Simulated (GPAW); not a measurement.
# Be2C: what the settings do to the optical spectrum

How far do the settings move the optical read-outs of Be2C? The cell comes from an older database entry, whose edges can differ from later determinations, mostly by under a per cent.

Calculated with GPAW 26.7.0; DFT, PBE, plane-wave PAW (GPAW data sets), scalar-relativistic, RPA, optical limit.

The database entry behind the starting cell differs from later determinations by our own check (0.1 to 0.3 % short, probably kX units), so it need not match the best structure at ambient conditions.

### 1. Starting point

Symmetry: Fm-3m, No. 225, cubic system. Conventional cell: a = 4.330 Å, b = 4.330 Å, c = 4.330 Å, α = 90.00°, β = 90.00°, γ = 90.00°. Nearest to C lie 8 Be at 1.87 Å. Be has 4 C at 1.87 Å nearest. Farther neighbours are not listed.

### 2. Ground state

First the ground state: is it a metal or has it a gap?

This step: DFT, PBE, plane-wave PAW (GPAW data sets), scalar-relativistic, ground state (GPAW 26.7.0).

File gs.py:

```python
from ase import Atoms
from ase.dft.bandgap import bandgap
from gpaw import GPAW, PW, FermiDirac

atoms = Atoms(['C', 'Be', 'Be'],
              cell=[[0.000000000000, 2.165000000000, 2.165000000000],
                    [2.165000000000, 0.000000000000, 2.165000000000],
                    [2.165000000000, 2.165000000000, 0.000000000000]],
              scaled_positions=[[0.000000000000, 0.000000000000, 0.000000000000],
                                [0.750000000000, 0.750000000000, 0.750000000000],
                                [0.250000000000, 0.250000000000, 0.250000000000]],
              pbc=[True, True, True])
atoms.calc = GPAW(mode=PW(500), xc='PBE', kpts={'size': (9, 9, 9), 'gamma': True},
                  occupations=FermiDirac(0.05), maxiter=150, txt='gs.txt')
print('energy (eV)', atoms.get_potential_energy())
print('Fermi level (eV)', atoms.calc.get_fermi_level())
print('valence electrons', atoms.calc.get_number_of_electrons())
print('gap (eV)', bandgap(atoms.calc, output=None)[0])
print('direct gap (eV)', bandgap(atoms.calc, direct=True, output=None)[0])
atoms.calc.write('gs.gpw')
```

Launch:

```console
$ OMP_NUM_THREADS=1 python gs.py
```

Numbers of over 12 decimals in the logs are rounded to 6 here.

What it wrote:

```text
__  _  _
 | _ |_)|_||  |
 |__||  | ||/\| - 26.7.0

Versions:
  Python: 3.12.14
  ASE:    3.29.0
  Numpy:  2.5.5
  Scipy:  1.18.1
  Libxc:  7.0.0

Input parameters:
  mode=PW(ecut=500.0),
  kpts=MonkhorstPack(size=(9, 9, 9), gamma=True),
  maxiter=150,
  occupations=Occupations(name='fermi-dirac', width=0.05, fixmagmom=False),
  xc=XC(name='PBE')

Diagonalizing LCAO Hamiltonian
Converting LCAO to pw mode

[...]
|          7 |        15.478 |     0.000 |
|          8 |        21.954 |     0.000 |

Gap: 1.305 eV
Transition (v -> c):
  (s=0, k=0, n=3, [0.00, 0.00, 0.00]) -> (s=0, k=30, n=4, [0.44, 0.44, 0.00])
Direct/indirect transitions are different
Direct gap: 4.109 eV
Transition at: (s=0, k=0, n=3, [0.00, 0.00, 0.00])

--- standard output ---
energy (eV) -17.243101
Fermi level (eV) 9.397582
valence electrons 8.0
gap (eV) 1.304734
direct gap (eV) 4.109404
[key lines of the parts left out:]
Converged in 8 steps
Free energy:     -17.243101
dipole moment: (-8.564413, -8.564413, -8.564413)  # |e|*Ang
```

It took 3.8 s on 1 thread of Arm Neoverse V2, shared host; peak memory 0.12 GiB.

Read-outs, printed or worked out from the files:

| Property | Result |
| --- | --- |
| energy | -17.24 eV |
| Fermi energy | 9.398 eV |
| gap on the k-mesh | 1.305 eV |
| direct gap on the mesh | 4.109 eV |
| electrons | 8 |

There is a gap, 1.30 eV on this mesh (points off the mesh can give less), so no carriers' term is needed.

### 3. Bands for the response

At the fixed density, many empty bands are solved on the mesh of the response, since the spectrum sums over them.

This step: DFT, PBE, plane-wave PAW (GPAW data sets), scalar-relativistic, bands at fixed density (GPAW 26.7.0).

File nscf.py:

```python
from ase.dft.bandgap import bandgap
from gpaw import GPAW, FermiDirac

calc = GPAW('gs.gpw').fixed_density(kpts={'size': (12, 12, 12), 'gamma': True}, nbands=23, convergence={'bands': 17},
                                    occupations=FermiDirac(0.001), txt='nscf.txt')
print('gap (eV)', bandgap(calc, output=None)[0])
print('direct gap (eV)', bandgap(calc, direct=True, output=None)[0])
print('top band over the Fermi level (eV)', min(calc.get_eigenvalues(kpt=k)[16] for k in range(len(calc.get_ibz_k_points()))) - calc.get_fermi_level())
calc.write('full.gpw', mode='all')
```

Launch:

```console
$ OMP_NUM_THREADS=1 python nscf.py
```

What it wrote:

```text
Diagonalizing LCAO Hamiltonian
Converting LCAO to pw mode
convergence criteria:
- Maximum integral of absolute [eigenst]ate change: 4e-08 eV^2 / valence electron
maximum number of iterations: 150

SCF iterations
|iter     |      energy | eigst |  dens |
|iter:   1||             | +2.60 |       |
|iter:   2||             | +0.97 |       |
|iter:   3||             | -1.17 |       |
|iter:   4||             | -2.67 |       |
|iter:   5||             | -4.55 |       |
|iter:   6||             | -5.99 |       |
|iter:   7||             | -7.36 |       |
|iter:   8||             | -8.08c|       |
SCF steps: 8
  __  _  _
 | _ |_)|_||  |
 |__||  | ||/\| - 26.7.0

Versions:
  Python: 3.12.14
  ASE:    3.29.0
  Numpy:  2.5.5
  Scipy:  1.18.1
  Libxc:  7.0.0

Input parameters:
  mode=PW(ecut=500.0),
  convergence={'bands': 17},
  gpts=array([16, 16, 16]),
  kpts=MonkhorstPack(size=(12, 12, 12), gamma=True),
  maxiter=150,
  nbands=23,
  occupations=Occupations(name='fermi-dirac', width=0.001, fixmagmom=False),
  parallel={},
  xc=XC(name='PBE')

--- standard output ---
gap (eV) 1.161499
direct gap (eV) 4.109404
top band over the Fermi level (eV) 26.146369
```

The job ended after 11 s (1 thread; peak memory 0.15 GiB).

This step gave:

- gap on the k-mesh: 1.161 eV

### 4. Dielectric function, RPA

Local fields let the induced charge screen the field inside the cell, which as a rule lowers ε, most along directions where the density is uneven.

This step: DFT, PBE, plane-wave PAW (GPAW data sets), scalar-relativistic, RPA, optical limit (GPAW 26.7.0).

File df.py:

```python
from gpaw.response.df import DielectricFunction

df = DielectricFunction('full.gpw', frequencies={'type': 'nonlinear', 'domega0': 0.03, 'omega2': 8},
                        ecut=60,
                        eta=0.15,
                        nbands=17,
                        txt='df.txt')
for direction in ['x']:
    df.get_dielectric_function(xc='RPA', direction=direction, filename=f'df_{direction}.csv')
```

Launch:

```console
$ OMP_NUM_THREADS=1 python df.py
```

What it wrote:

```text
Using integrator: PointIntegrator
NonLinearFrequencyDescriptor(from 0.000 to 49.845 eV, 465 points)
Nonperiodic BCs:  [False False False]
Using integrator: PointIntegrator
NonLinearFrequencyDescriptor(from 0.000 to 49.845 eV, 465 points)
Nonperiodic BCs:  [False False False]

Calculating chi0 body with:
    Ground state adapter containing:
    Number of spins: 1
    Number of kpoints: 1728
    Number of irreducible kpoints: 72
    Number of completely occupied states: 4
    Number of partially occupied states: 4

    Linear response parametrization:
    q_c: [0.0, 0.0, 0.0]
[...]
Calculating chi0 optical extensions with:
    Ground state adapter containing:
    Number of spins: 1
    Number of kpoints: 1728
    Number of irreducible kpoints: 72
    Number of completely occupied states: 4
    Number of partially occupied states: 4

    Linear response parametrization:
    Number of frequency points: 465
    Planewave cutoff: 60.0
    Number of bands: 17
    Number of planewaves: 15
    Broadening (eta): 0.15
Integrating chi0 head and wings.

Symmetries of q_c:
    Direct symmetries (Uq -> q): 48
    Indirect symmetries (TUq -> q): 0
In total 48 allowed symmetries.

72 groups of equivalent kpoints. 95.833333% reduction.

Integral kind: spectral function wings
```

The job ended after 2.7 s (1 thread; peak memory 0.17 GiB).

Numbers from this step:

| Item | Value |
| --- | --- |
| electronic dielectric constant ε∞, mean over x, y and z (by symmetry where fewer were run) | 6.640 |
| main peak of Im epsilon, first axis | 7.310 eV |

The Im ε, E ∥ x has structure finer than the step of the table below, so its rows give means over 0.5 eV, whole bins alone (the curve runs from 0 to 21.9 eV). Peaks (eV: height): 7.32: 23.2, 8.27: 19.1.

Values under the direct gap are tails of Lorentzian lines. Table of Im ε, E ∥ x by photon energy; means over each step:

```tsv
photon energy (eV)	Im ε, E ∥ x
0.5	0.0150
1.0	0.0311
1.5	0.0496
2.0	0.0724
2.5	0.103
3.0	0.150
3.5	0.246
4.0	0.678
4.5	1.73
5.0	2.45
5.5	3.42
6.0	5.07
6.5	8.25
7.0	17.4
7.5	18.1
8.0	15.9
8.5	14.3
9.0	7.11
9.5	6.15
10.0	5.50
10.5	5.94
11.0	4.85
11.5	4.26
12.0	2.62
12.5	2.35
13.0	2.03
13.5	2.08
14.0	1.78
14.5	1.31
15.0	1.20
15.5	1.21
16.0	0.859
16.5	0.750
17.0	0.680
17.5	0.607
18.0	0.670
18.5	0.556
19.0	0.359
19.5	0.347
20.0	0.394
20.5	0.335
21.0	0.273
21.5	0.294
```

### 5. ALDA kernel

The adiabatic LDA kernel adds short-range exchange and correlation to the response; in crystals it binds no excitons.

This step: DFT, PBE, plane-wave PAW (GPAW data sets), scalar-relativistic, linear-response TDDFT with the ALDA kernel, optical limit (GPAW 26.7.0).

Edit df.py of step 4 so:

```diff
@@ -8,2 +8,2 @@
 for direction in ['x']:
-    df.get_dielectric_function(xc='RPA', direction=direction, filename=f'df_{direction}.csv')
+    df.get_dielectric_function(xc='ALDA', direction=direction, filename=f'df_{direction}.csv')
```

Launch:

```console
$ OMP_NUM_THREADS=1 python df.py
```

What it wrote:

```text
Using integrator: PointIntegrator
NonLinearFrequencyDescriptor(from 0.000 to 49.845 eV, 465 points)
Nonperiodic BCs:  [False False False]
Using integrator: PointIntegrator
NonLinearFrequencyDescriptor(from 0.000 to 49.845 eV, 465 points)
Nonperiodic BCs:  [False False False]

Calculating chi0 body with:
    Ground state adapter containing:
    Number of spins: 1
    Number of kpoints: 1728
    Number of irreducible kpoints: 72
    Number of completely occupied states: 4
    Number of partially occupied states: 4

    Linear response parametrization:
    q_c: [0.0, 0.0, 0.0]
[...]
Calculating chi0 optical extensions with:
    Ground state adapter containing:
    Number of spins: 1
    Number of kpoints: 1728
    Number of irreducible kpoints: 72
    Number of completely occupied states: 4
    Number of partially occupied states: 4

    Linear response parametrization:
    Number of frequency points: 465
    Planewave cutoff: 60.0
    Number of bands: 17
    Number of planewaves: 15
    Broadening (eta): 0.15
Integrating chi0 head and wings.

Symmetries of q_c:
    Direct symmetries (Uq -> q): 48
    Indirect symmetries (TUq -> q): 0
In total 48 allowed symmetries.

72 groups of equivalent kpoints. 95.833333% reduction.

Integral kind: spectral function wings
```

Elapsed: 2.9 s, on 1 thread; peak memory 0.23 GiB.

Read-outs, printed or worked out from the files:

| Property | Result |
| --- | --- |
| electronic dielectric constant ε∞, mean over x, y and z (by symmetry where fewer were run) | 6.747 |
| main peak of Im epsilon, first axis | 7.303 eV |

The Im ε has structure finer than the step of the table below, so its rows give means over 0.5 eV, whole bins alone (the curve runs from 0 to 21.9 eV). Peaks (eV: height): base run 7.32: 23.2, 8.27: 19.1; ALDA kernel 7.32: 23.9, 8.21: 19.2.

The runs together. Im ε against photon energy; means over each step:

```tsv
photon energy (eV)	base run	ALDA kernel
0.5	0.0150	0.0155
1.0	0.0311	0.0321
1.5	0.0496	0.0511
2.0	0.0724	0.0746
2.5	0.103	0.106
3.0	0.150	0.155
3.5	0.246	0.254
4.0	0.678	0.699
4.5	1.73	1.79
5.0	2.45	2.52
5.5	3.42	3.55
6.0	5.07	5.26
6.5	8.25	8.73
7.0	17.4	18.5
7.5	18.1	18.5
8.0	15.9	16.3
8.5	14.3	14.0
9.0	7.11	7.02
9.5	6.15	6.08
10.0	5.50	5.52
10.5	5.94	5.86
11.0	4.85	4.80
11.5	4.26	4.18
12.0	2.62	2.59
12.5	2.35	2.36
13.0	2.03	1.99
13.5	2.08	2.05
14.0	1.78	1.75
14.5	1.31	1.28
15.0	1.20	1.19
15.5	1.21	1.18
16.0	0.859	0.828
16.5	0.750	0.740
17.0	0.680	0.665
17.5	0.607	0.600
18.0	0.670	0.656
18.5	0.556	0.539
19.0	0.359	0.353
19.5	0.347	0.343
20.0	0.394	0.389
20.5	0.335	0.330
21.0	0.273	0.267
21.5	0.294	0.293
```

ε∞ goes from 6.64 to 6.75 and the main peak hardly moves (7.310 to 7.303 eV), at about the same cost with the bands' step included (this step alone took 2.9 s, against 2.7 s).

### 6. What came out

```
electronic dielectric constant ε∞, mean over x, y and z (by symmetry where fewer were run) (RPA) : 6.64
main peak of Im epsilon, first axis                                                              : 7.31 eV
```

In words: ε∞ moves in “ALDA kernel” (+2 %). On the mesh the gap is 1.16 eV and the least direct gap 4.11 eV, so on this mesh the band edges lie at different points. In the base spectrum excitons and phonon-assisted transitions are missing; PBE gaps are as a rule too small, which pulls the onset down and ε∞ up. The sum runs over mesh points, so small or evenly spaced maxima can still be ripples of the mesh.

[Machine, clock and banner lines and Python warnings are left out of the logs.]

[Logs are printed without paths, hosts, clocks, repeated set-up lines and the standing remarks that a program may print on its own settings, such as how far it seeks lower states.]

[Hosts, paths, dates, database ids (printed as entryN), source tags and the programs' standing remarks are cut or masked in the printed files.]
